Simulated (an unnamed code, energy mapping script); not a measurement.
# FeBiO3 monolayer: energy mapping under LDA+U (0.9 eV), part 2 of 3

Wanted: the magnetic order of FeBiO3 monolayer, its couplings and an estimate of its ordering temperature, by LDA+U (0.9 eV).

LDA with U = 0.9 eV on Fe d, ortho-atomic projectors; plane waves, U on orthogonalised atomic orbitals unless named otherwise, collinear spin, no spin–orbit coupling.

So far. Step 4 (Run 1 (parallel; cell A, 10 atoms)): The run ends ferromagnetic.

## 5. Run 2 (compensated +−; cell A, 10 atoms)

This order reverses 2 of the 4 neighbours at 3.75 Å and 4 of the 4 neighbours at 5.30 Å, counted for an average magnetic atom.

input.yaml

```yaml
crystal:
  lattice:
    - [3.751415, 0.0, 0.0]
    - [0.0, 7.50283, 0.0]
    - [0.0, 0.0, 18.940944]
  atoms:
    - { symbol: Fe, position: [0.0, 0.0, 0.506095], spin: 4.0 }
    - { symbol: Fe, position: [0.0, 0.5, 0.506095], spin: -4.0 }
    - { symbol: Bi, position: [0.5, 0.25, 0.395968] }
    - { symbol: Bi, position: [0.5, 0.75, 0.395968] }
    - { symbol: O, position: [0.0, 0.0, 0.604032] }
    - { symbol: O, position: [0.0, 0.5, 0.604032] }
    - { symbol: O, position: [0.5, 0.0, 0.468545] }
    - { symbol: O, position: [0.5, 0.5, 0.468545] }
    - { symbol: O, position: [0.0, 0.25, 0.468545] }
    - { symbol: O, position: [0.0, 0.75, 0.468545] }
magnetization:
  spin_polarized: true
kpoints:
  mp_grid: { grid: [10, 5, 1] }
hamiltonian:
  xc: lda
  hubbard:
    sites:
      - { species: Fe, l: d, u_eff: 0.9 }
      - { site: 0, l: d, u_eff: 0.9, starting_ns: [{ spin: up, occupation_matrix: fe1_major }, { spin: down, occupation_matrix: fe1_minor }] }
      - { site: 1, l: d, u_eff: 0.9, starting_ns: [{ spin: up, occupation_matrix: fe1_minor }, { spin: down, occupation_matrix: fe1_major }] }
    projectors: ortho-atomic
    occupation_matrices:
      fe1_major:
        matrix:
          - [0.911, 0.0, 0.0, 0.0, 0.0]
          - [0.0, 0.962, 0.0, 0.0, 0.0]
          - [0.0, 0.0, 0.962, 0.0, 0.0]
          - [0.0, 0.0, 0.0, 0.89, 0.0]
          - [0.0, 0.0, 0.0, 0.0, 0.992]
      fe1_minor:
        matrix:
          - [0.383, 0.0, 0.0, 0.0, 0.0]
          - [0.0, 0.427, 0.0, 0.0, 0.0]
          - [0.0, 0.0, 0.427, 0.0, 0.0]
          - [0.0, 0.0, 0.0, 0.279, 0.0]
          - [0.0, 0.0, 0.0, 0.0, 0.078]
scf:
  occupations: { method: fermi_dirac, width: 0.05 }
output:
  eigenvalues: true
  write_density: true
  write_potential: true
  elf: true
  volumetric_format: npy
```

The run is started by

```sh
$ dft run input.yaml --threads 4 --pin off --max-ram 8192MiB --backend cpu --events-out ev --progress --plain --runs-dir out
```

Numbers of over 12 decimals in the logs are rounded to 6 here.

Log:

```text
[...]
Crystal: 10 atoms, lattice volume = 533.116 Å³
Basis set: ecut = 420 eV, 10443 PW (Γ)
Bands: 64, of which v1, the nominal top of the filled ones, is band 49 counted from 1 (48 counted from 0)
Symmetry: 4 space group operations
[...]
k-points: 18 of 50
[...]
Starting moments: Σ|m| = 8 μB on 2 of 10 sites
Starting magnetic order: antiferromagnet; a translation exchanges its spin sublattices: spin-degenerate at every k-point
[...]
SCF iter   1: F=—  HF=-36345.399579 eV  |F-HF|=—  |Δ(HF+E_count)|=         —  Δρ=4.72e-2 (↑4.72e-2 ↓4.72e-2)  dr2=9.57e1  dr2_m=1.52e0  M=0.000 μB ∫|m|=9.531 μB  β_m=1.00  ethr=3.10e-3  ⟨swp⟩=7.9  Hψ=4790  notcnv=0  defer=10
[...]
SCF iter  39: F=-36330.215329 eV  HF=-36330.215329 eV  |F-HF|=2.76e-10  |Δ(HF+E_count)|=  1.82e-10  Δρ=8.96e-8 (↑8.96e-8 ↓8.96e-8)  dr2=2.77e-10  dr2_m=1.86e-11  M=0.000 μB ∫|m|=8.262 μB  ethr=3.40e-12  ⟨swp⟩=1.0  Hψ=2316  notcnv=0
SCF 1 converged in 39 iterations: F = -36330.215329 eV  dr2 = 2.77e-10
[...]
SCF converged after 39 iterations
[...]
Magnetization: 0.0000 μB (49.0000 up, 49.0000 down)
Absolute magnetization: 8.2689 μB (∫|ρ↑−ρ↓|, with the PAW one-centre terms)
[...]
Per-site moments (μB) at R_I (Å): [(2.888591, 0.765195), (-2.888591, 0.765195), (-4.0751602125351644e-17, 0.959275), (1.5254666333355924e-18, 0.959275), (0.567923, 0.765195), (-0.567923, 0.765195), (0.0090368, 0.827485), (-0.0090368, 0.827485), (-2.3879543584570375e-16, 0.827485), (2.4932977285246867e-16, 0.827485)]
Free energy (F): -36330.215329 eV
[...]
Internal energy: -36330.131126 eV  (E = F + TS)
E sigma→0 (E₀):  -36330.173227 eV
Entropy (-TS):   -0.084203 eV (-8.420 meV/atom)
Fermi energy:    -1.842575 eV
[...]
--- Specified on-site occupations, and those of the state reported ---
  electrons in the specified blocks: 12.6220 specified, 12.6348 found
[...]
--- Band table (eV; the first three rows and the last of 36) ---
  k-point 0 ↑: bands = [... 45 lower, -2.2878, -2.2656, -2.2040, -2.0139, -1.8098, -1.5155, -1.1419, 0.0438, ... 11 higher]
  k-point 1 ↑: bands = [... 45 lower, -2.2655, -2.2165, -2.0981, -1.8896, -1.8108, -1.4735, -1.1377, -0.1551, ... 11 higher]
  k-point 2 ↑: bands = [... 45 lower, -2.2654, -2.2233, -1.8318, -1.8126, -1.6888, -1.3165, -1.1309, -0.7089, ... 11 higher]
  k-point 17 ↓: bands = [... 45 lower, -2.5069, -2.4386, -2.2628, -2.1387, -1.8612, -1.2758, -1.2500, -0.5259, ... 11 higher]
Occupation matrices written to <dir>
```

Wall time 55 s (4 threads of Arm Neoverse V2, shared host); peak memory 1.9 GiB; 3.6 min of CPU time.

Spin moment in the sphere by atom:

```
atom  spin moment in the sphere (μB)
 Fe1                            2.89
 Fe2                           -2.89
 Bi3                            0.00
 Bi4                            0.00
  O5                            0.57
  O6                           -0.57
  O7                            0.01
  O8                           -0.01
  O9                            0.00
 O10                            0.00
```

The run ends antiferromagnetic, 32.53 meV a magnetic atom below the parallel order of its cell (energies taken at zero occupation width, not the printed F).

Spin density in the cb plane at fractional x = 0.000, with atoms of Fe and O within 0.2 Å of it.

Values in e/Å³, 9 rows by 16 columns, each cell a mean:
```
 0.0  0.0  0.0  0.0  0.0  0.0  0.0  0.3  1.1  0.3  0.1  0.0  0.0  0.0  0.0  0.0
 0.0  0.0  0.0  0.0  0.0  0.0  0.0  0.0  0.0  0.0  0.0  0.0  0.0  0.0  0.0  0.0
 0.0  0.0  0.0  0.0  0.0  0.0  0.0  0.0  0.0  0.0  0.0  0.0  0.0  0.0  0.0  0.0
 0.0  0.0  0.0  0.0  0.0  0.0  0.0 -0.1 -0.4 -0.1  0.0  0.0  0.0  0.0  0.0  0.0
 0.0  0.0  0.0  0.0  0.0  0.0  0.0 -0.7 -2.5 -0.4 -0.1  0.0  0.0  0.0  0.0  0.0
 0.0  0.0  0.0  0.0  0.0  0.0  0.0  0.0 -0.1 -0.1  0.0  0.0  0.0  0.0  0.0  0.0
 0.0  0.0  0.0  0.0  0.0  0.0  0.0  0.0  0.0  0.0  0.0  0.0  0.0  0.0  0.0  0.0
 0.0  0.0  0.0  0.0  0.0  0.0  0.0  0.0  0.0  0.0  0.0  0.0  0.0  0.0  0.0  0.0
 0.0  0.0  0.0  0.0  0.0  0.0  0.0  0.6  1.9  0.4  0.1  0.0  0.0  0.0  0.0  0.0
```
Columns run along c (18.9 Å), rows up along b (7.5 Å). Atoms in or near the plane, at fractional coordinates: Fe at (0.51, 0.00), Fe at (0.51, 0.50), O at (0.60, 0.00), O at (0.60, 0.50), O at (0.47, 0.25), O at (0.47, 0.75).

ELF in the cb plane at fractional x = 0.000, with atoms of Fe and O within 0.2 Å of it. It is the smooth field of the valence electrons, not physical close to the nuclei.

Ten even steps from '0' (0.00) to '9' (0.83), each cell a mean:
```
00000000000000110001268538899620000000000000
00000000000000111012223227997410000000000000
00000000000000111127874113453100000000000000
00000000000000111159788300000000000000000000
00000000000000111159688300000000000000000000
00000000000000111137885112443100000000000000
00000000000000111012323227997310000000000000
00000000000000110001258538899610000000000000
00000000000001110001279638689620000000000000
00000000000000111001145428998510000000000000
00000000000000111114542115775200000000000000
00000000000000111148997201221000000000000000
00000000000000111159579400000000000000000000
00000000000000111148997201111000000000000000
00000000000000111114642115775200000000000000
00000000000000111001135428998510000000000000
00000000000001110001279638689620000000000000
```
Columns run along c (18.9 Å), rows up along b (7.5 Å). Atoms in or near the plane, at fractional coordinates: Fe at (0.51, 0.00), Fe at (0.51, 0.50), O at (0.60, 0.00), O at (0.60, 0.50), O at (0.47, 0.25), O at (0.47, 0.75).

## 6. Order 3: parallel, cell B of 10 atoms

A new cell needs its own zero of energy.

This run holds the same structure in another cell (a 3.751 → 5.305 Å, γ 90.0 → 45.0°).

input.yaml

```yaml
crystal:
  lattice:
    - [3.751415, 3.751415, 0.0]
    - [0.0, 7.50283, 0.0]
    - [0.0, 0.0, 18.940944]
  atoms:
    - { symbol: Fe, position: [0.0, 0.0, 0.506095], spin: 4.0 }
    - { symbol: Fe, position: [0.0, 0.5, 0.506095], spin: 4.0 }
    - { symbol: Bi, position: [0.5, 0.0, 0.395968] }
    - { symbol: Bi, position: [0.5, 0.5, 0.395968] }
    - { symbol: O, position: [0.0, 0.0, 0.604032] }
    - { symbol: O, position: [0.0, 0.5, 0.604032] }
    - { symbol: O, position: [0.5, 0.75, 0.468545] }
    - { symbol: O, position: [0.5, 0.25, 0.468545] }
    - { symbol: O, position: [0.0, 0.25, 0.468545] }
    - { symbol: O, position: [0.0, 0.75, 0.468545] }
magnetization:
  spin_polarized: true
kpoints:
  mp_grid: { grid: [10, 10, 1] }
hamiltonian:
  xc: lda
  hubbard:
    sites:
      - { species: Fe, l: d, u_eff: 0.9 }
      - { site: 0, l: d, u_eff: 0.9, starting_ns: [{ spin: up, occupation_matrix: fe1_major }, { spin: down, occupation_matrix: fe1_minor }] }
      - { site: 1, l: d, u_eff: 0.9, starting_ns: [{ spin: up, occupation_matrix: fe1_major }, { spin: down, occupation_matrix: fe1_minor }] }
    projectors: ortho-atomic
    occupation_matrices:
      fe1_major:
        matrix:
          - [0.911, 0.0, 0.0, 0.0, 0.0]
          - [0.0, 0.962, 0.0, 0.0, 0.0]
          - [0.0, 0.0, 0.962, 0.0, 0.0]
          - [0.0, 0.0, 0.0, 0.89, 0.0]
          - [0.0, 0.0, 0.0, 0.0, 0.992]
      fe1_minor:
        matrix:
          - [0.383, 0.0, 0.0, 0.0, 0.0]
          - [0.0, 0.427, 0.0, 0.0, 0.0]
          - [0.0, 0.0, 0.427, 0.0, 0.0]
          - [0.0, 0.0, 0.0, 0.279, 0.0]
          - [0.0, 0.0, 0.0, 0.0, 0.078]
scf:
  occupations: { method: fermi_dirac, width: 0.05 }
output:
  eigenvalues: true
```

Log:

```text
[...]
Crystal: 10 atoms, lattice volume = 533.116 Å³
Basis set: ecut = 420 eV, 10431 PW (Γ)
Bands: 64, of which v1, the nominal top of the filled ones, is band 49 counted from 1 (48 counted from 0)
Symmetry: 16 space group operations
[...]
k-points: 21 of 100
[...]
Starting moments: Σ|m| = 8 μB on 2 of 10 sites
[...]
k-point 1 ↑: bands = [... 45 lower, -3.9755, -2.9889, -2.5011, -2.4826, -2.3694, -2.2157, -1.9069, -1.8764, ... 11 higher]
  k-point 2 ↑: bands = [... 45 lower, -4.1472, -2.9419, -2.5435, -2.4677, -2.2991, -2.0311, -1.9731, -1.8813, ... 11 higher]
  k-point 20 ↓: bands = [... 45 lower, -2.2366, -0.9958, -0.9958, -0.4841, -0.4841, -0.1959, -0.1959, 0.3329, ... 11 higher]
Occupation matrices written to <dir>
[key lines of the parts left out:]
SCF converged after 36 iterations
Magnetization: 8.1042 μB (53.0521 up, 44.9479 down)
Free energy (F): -36330.164924 eV
Fermi energy:    -1.851077 eV
```

Wall time 98 s (4 threads); peak memory 1.8 GiB; 6.3 min of CPU time.

The run ends ferromagnetic. For each magnetic atom its energy differs from the parallel run of the first cell by -2.84 meV, an error that one common reference would have brought in.

## 7. Compensated +− start in cell B (10 atoms)

This order reverses 4 of the 4 neighbours at 3.75 Å and 0 of the 4 neighbours at 5.30 Å, counted for an average magnetic atom.

Edit input.yaml of step 6 so:

```diff
@@ -7,3 +7,3 @@
     - { symbol: Fe, position: [0.0, 0.0, 0.506095], spin: 4.0 }
-    - { symbol: Fe, position: [0.0, 0.5, 0.506095], spin: 4.0 }
+    - { symbol: Fe, position: [0.0, 0.5, 0.506095], spin: -4.0 }
     - { symbol: Bi, position: [0.5, 0.0, 0.395968] }
@@ -26,3 +26,3 @@
       - { site: 0, l: d, u_eff: 0.9, starting_ns: [{ spin: up, occupation_matrix: fe1_major }, { spin: down, occupation_matrix: fe1_minor }] }
-      - { site: 1, l: d, u_eff: 0.9, starting_ns: [{ spin: up, occupation_matrix: fe1_major }, { spin: down, occupation_matrix: fe1_minor }] }
+      - { site: 1, l: d, u_eff: 0.9, starting_ns: [{ spin: up, occupation_matrix: fe1_minor }, { spin: down, occupation_matrix: fe1_major }] }
     projectors: ortho-atomic
```

Log:

```text
[...]
Crystal: 10 atoms, lattice volume = 533.116 Å³
Basis set: ecut = 420 eV, 10431 PW (Γ)
Bands: 64, of which v1, the nominal top of the filled ones, is band 49 counted from 1 (48 counted from 0)
Symmetry: 8 space group operations
[...]
k-points: 21 of 100
[...]
Starting moments: Σ|m| = 8 μB on 2 of 10 sites
[...]
k-point 1 ↑: bands = [... 45 lower, -2.1981, -2.1897, -2.1396, -2.1085, -1.7117, -1.2701, -1.1331, -0.9574, ... 11 higher]
  k-point 2 ↑: bands = [... 45 lower, -2.1782, -2.1601, -2.0881, -2.0372, -1.5417, -1.4088, -1.0229, -0.8801, ... 11 higher]
  k-point 20 ↓: bands = [... 45 lower, -2.3182, -2.3182, -2.1352, -2.1352, -1.7968, -1.5206, -0.7717, 0.1442, ... 11 higher]
Occupation matrices written to <dir>
[key lines of the parts left out:]
SCF converged after 35 iterations
Magnetization: 0.0000 μB (49.0000 up, 49.0000 down)
Free energy (F): -36330.252524 eV
Fermi energy:    -1.832127 eV
```

It took 55 s on 4 threads; peak memory 1.7 GiB.

The run ends antiferromagnetic, 53.28 meV a magnetic atom below the parallel order of its cell (energies taken at zero occupation width, not the printed F).

## 8. Parallel start in cell C (15 atoms)

The parallel order again, as the reference for this cell.

input.yaml

```yaml
crystal:
  lattice:
    - [3.751415, 0.0, 0.0]
    - [0.0, 11.254245, 0.0]
    - [0.0, 0.0, 18.940944]
  atoms:
    - { symbol: Fe, position: [0.0, 0.0, 0.506095], spin: 4.0 }
    - { symbol: Fe, position: [0.0, 0.333333333, 0.506095], spin: 4.0 }
    - { symbol: Fe, position: [0.0, 0.666666667, 0.506095], spin: 4.0 }
    - { symbol: Bi, position: [0.5, 0.166666667, 0.395968] }
    - { symbol: Bi, position: [0.5, 0.5, 0.395968] }
    - { symbol: Bi, position: [0.5, 0.833333333, 0.395968] }
    - { symbol: O, position: [0.0, 0.0, 0.604032] }
    - { symbol: O, position: [0.0, 0.333333333, 0.604032] }
    - { symbol: O, position: [0.0, 0.666666667, 0.604032] }
    - { symbol: O, position: [0.5, 0.0, 0.468545] }
    - { symbol: O, position: [0.5, 0.333333333, 0.468545] }
    - { symbol: O, position: [0.5, 0.666666667, 0.468545] }
    - { symbol: O, position: [0.0, 0.166666667, 0.468545] }
    - { symbol: O, position: [0.0, 0.5, 0.468545] }
    - { symbol: O, position: [0.0, 0.833333333, 0.468545] }
magnetization:
  spin_polarized: true
kpoints:
  mp_grid: { grid: [10, 4, 1] }
hamiltonian:
  xc: lda
  hubbard:
    sites:
      - { species: Fe, l: d, u_eff: 0.9 }
      - { site: 0, l: d, u_eff: 0.9, starting_ns: [{ spin: up, occupation_matrix: fe1_major }, { spin: down, occupation_matrix: fe1_minor }] }
      - { site: 1, l: d, u_eff: 0.9, starting_ns: [{ spin: up, occupation_matrix: fe1_major }, { spin: down, occupation_matrix: fe1_minor }] }
      - { site: 2, l: d, u_eff: 0.9, starting_ns: [{ spin: up, occupation_matrix: fe1_major }, { spin: down, occupation_matrix: fe1_minor }] }
    projectors: ortho-atomic
    occupation_matrices:
      fe1_major:
        matrix:
          - [0.911, 0.0, 0.0, 0.0, 0.0]
          - [0.0, 0.962, 0.0, 0.0, 0.0]
          - [0.0, 0.0, 0.962, 0.0, 0.0]
          - [0.0, 0.0, 0.0, 0.89, 0.0]
          - [0.0, 0.0, 0.0, 0.0, 0.992]
      fe1_minor:
        matrix:
          - [0.383, 0.0, 0.0, 0.0, 0.0]
          - [0.0, 0.427, 0.0, 0.0, 0.0]
          - [0.0, 0.0, 0.427, 0.0, 0.0]
          - [0.0, 0.0, 0.0, 0.279, 0.0]
          - [0.0, 0.0, 0.0, 0.0, 0.078]
scf:
  occupations: { method: fermi_dirac, width: 0.05 }
output:
  eigenvalues: true
```

Log:

```text
[...]
Crystal: 15 atoms, lattice volume = 799.674 Å³
Basis set: ecut = 420 eV, 15675 PW (Γ)
Bands: 96, of which v1, the nominal top of the filled ones, is band 74 counted from 1 (73 counted from 0)
Symmetry: 12 space group operations
[...]
k-points: 18 of 40
[...]
Starting moments: Σ|m| = 12 μB on 3 of 15 sites
[...]
k-point 1 ↑: bands = [... 70 lower, -3.2584, -2.9933, -2.4978, -2.2749, -2.1815, -2.0281, -1.9254, -1.8743, ... 18 higher]
  k-point 2 ↑: bands = [... 70 lower, -3.0466, -3.0466, -2.5168, -2.1033, -2.0818, -2.0818, -1.9337, -1.9337, ... 18 higher]
  k-point 17 ↓: bands = [... 70 lower, -1.1630, -1.1611, -1.0450, -0.5787, -0.4517, -0.4517, -0.4406, -0.4396, ... 18 higher]
Occupation matrices written to <dir>
[key lines of the parts left out:]
SCF converged after 36 iterations
Magnetization: 12.1394 μB (79.5697 up, 67.4303 down)
Free energy (F): -54495.245690 eV
Fermi energy:    -1.851344 eV
```

Run time: 3.5 min. Hardware: 4 threads; peak memory 3.3 GiB; 13 min of CPU time.

The run ends ferromagnetic. For each magnetic atom its energy differs from the parallel run of the first cell by -1.98 meV, an error that one common reference would have brought in.

## 9. Order 6: uncompensated ++−, cell C of 15 atoms

This order reverses 1.33 of the 4 neighbours at 3.75 Å and 2.67 of the 4 neighbours at 5.30 Å, counted for an average magnetic atom.

Edit input.yaml of step 8 so:

```diff
@@ -8,3 +8,3 @@
     - { symbol: Fe, position: [0.0, 0.333333333, 0.506095], spin: 4.0 }
-    - { symbol: Fe, position: [0.0, 0.666666667, 0.506095], spin: 4.0 }
+    - { symbol: Fe, position: [0.0, 0.666666667, 0.506095], spin: -4.0 }
     - { symbol: Bi, position: [0.5, 0.166666667, 0.395968] }
@@ -32,3 +32,3 @@
       - { site: 1, l: d, u_eff: 0.9, starting_ns: [{ spin: up, occupation_matrix: fe1_major }, { spin: down, occupation_matrix: fe1_minor }] }
-      - { site: 2, l: d, u_eff: 0.9, starting_ns: [{ spin: up, occupation_matrix: fe1_major }, { spin: down, occupation_matrix: fe1_minor }] }
+      - { site: 2, l: d, u_eff: 0.9, starting_ns: [{ spin: up, occupation_matrix: fe1_minor }, { spin: down, occupation_matrix: fe1_major }] }
     projectors: ortho-atomic
```

Log:

```text
[...]
Crystal: 15 atoms, lattice volume = 799.674 Å³
Basis set: ecut = 420 eV, 15675 PW (Γ)
Bands: 96, of which v1, the nominal top of the filled ones, is band 74 counted from 1 (73 counted from 0)
Symmetry: 4 space group operations
[...]
k-points: 18 of 40
[...]
Starting moments: Σ|m| = 12 μB on 3 of 15 sites
[...]
k-point 1 ↑: bands = [... 70 lower, -2.2644, -2.1605, -2.0864, -1.9547, -1.8454, -1.8311, -1.6913, -1.4453, ... 18 higher]
  k-point 2 ↑: bands = [... 70 lower, -2.2643, -2.1342, -2.0310, -1.9161, -1.8460, -1.8303, -1.6882, -1.4401, ... 18 higher]
  k-point 17 ↓: bands = [... 70 lower, -2.1647, -2.0899, -1.4062, -1.2356, -1.2117, -1.1748, -1.0688, -0.4258, ... 18 higher]
Occupation matrices written to <dir>
[key lines of the parts left out:]
SCF converged after 56 iterations
Magnetization: 3.8808 μB (75.4404 up, 71.5596 down)
Free energy (F): -54495.321491 eV
Fermi energy:    -1.843563 eV
```

Run time: 4.5 min. Hardware: 4 threads; peak memory 3.3 GiB; 17 min of CPU time.

The run ends ferrimagnetic, 32.21 meV a magnetic atom below the parallel order of its cell (energies taken at zero occupation width, not the printed F).

(Part 2 of 3 ends here.)

[Logs and program files are shortened in this print: banners, set-up blocks, solver, clock and traceback lines can be left out without a mark of their own.]

[Logs are printed without paths, hosts, clocks, repeated set-up lines and the standing remarks that a program may print on its own settings, such as how far it seeks lower states.]

[Hosts, paths, dates, database ids (printed as entryN), source tags and the programs' standing remarks are cut or masked in the printed files.]

[Where a cell is said to come from a database of computed structures, the database is the Materials Project.]
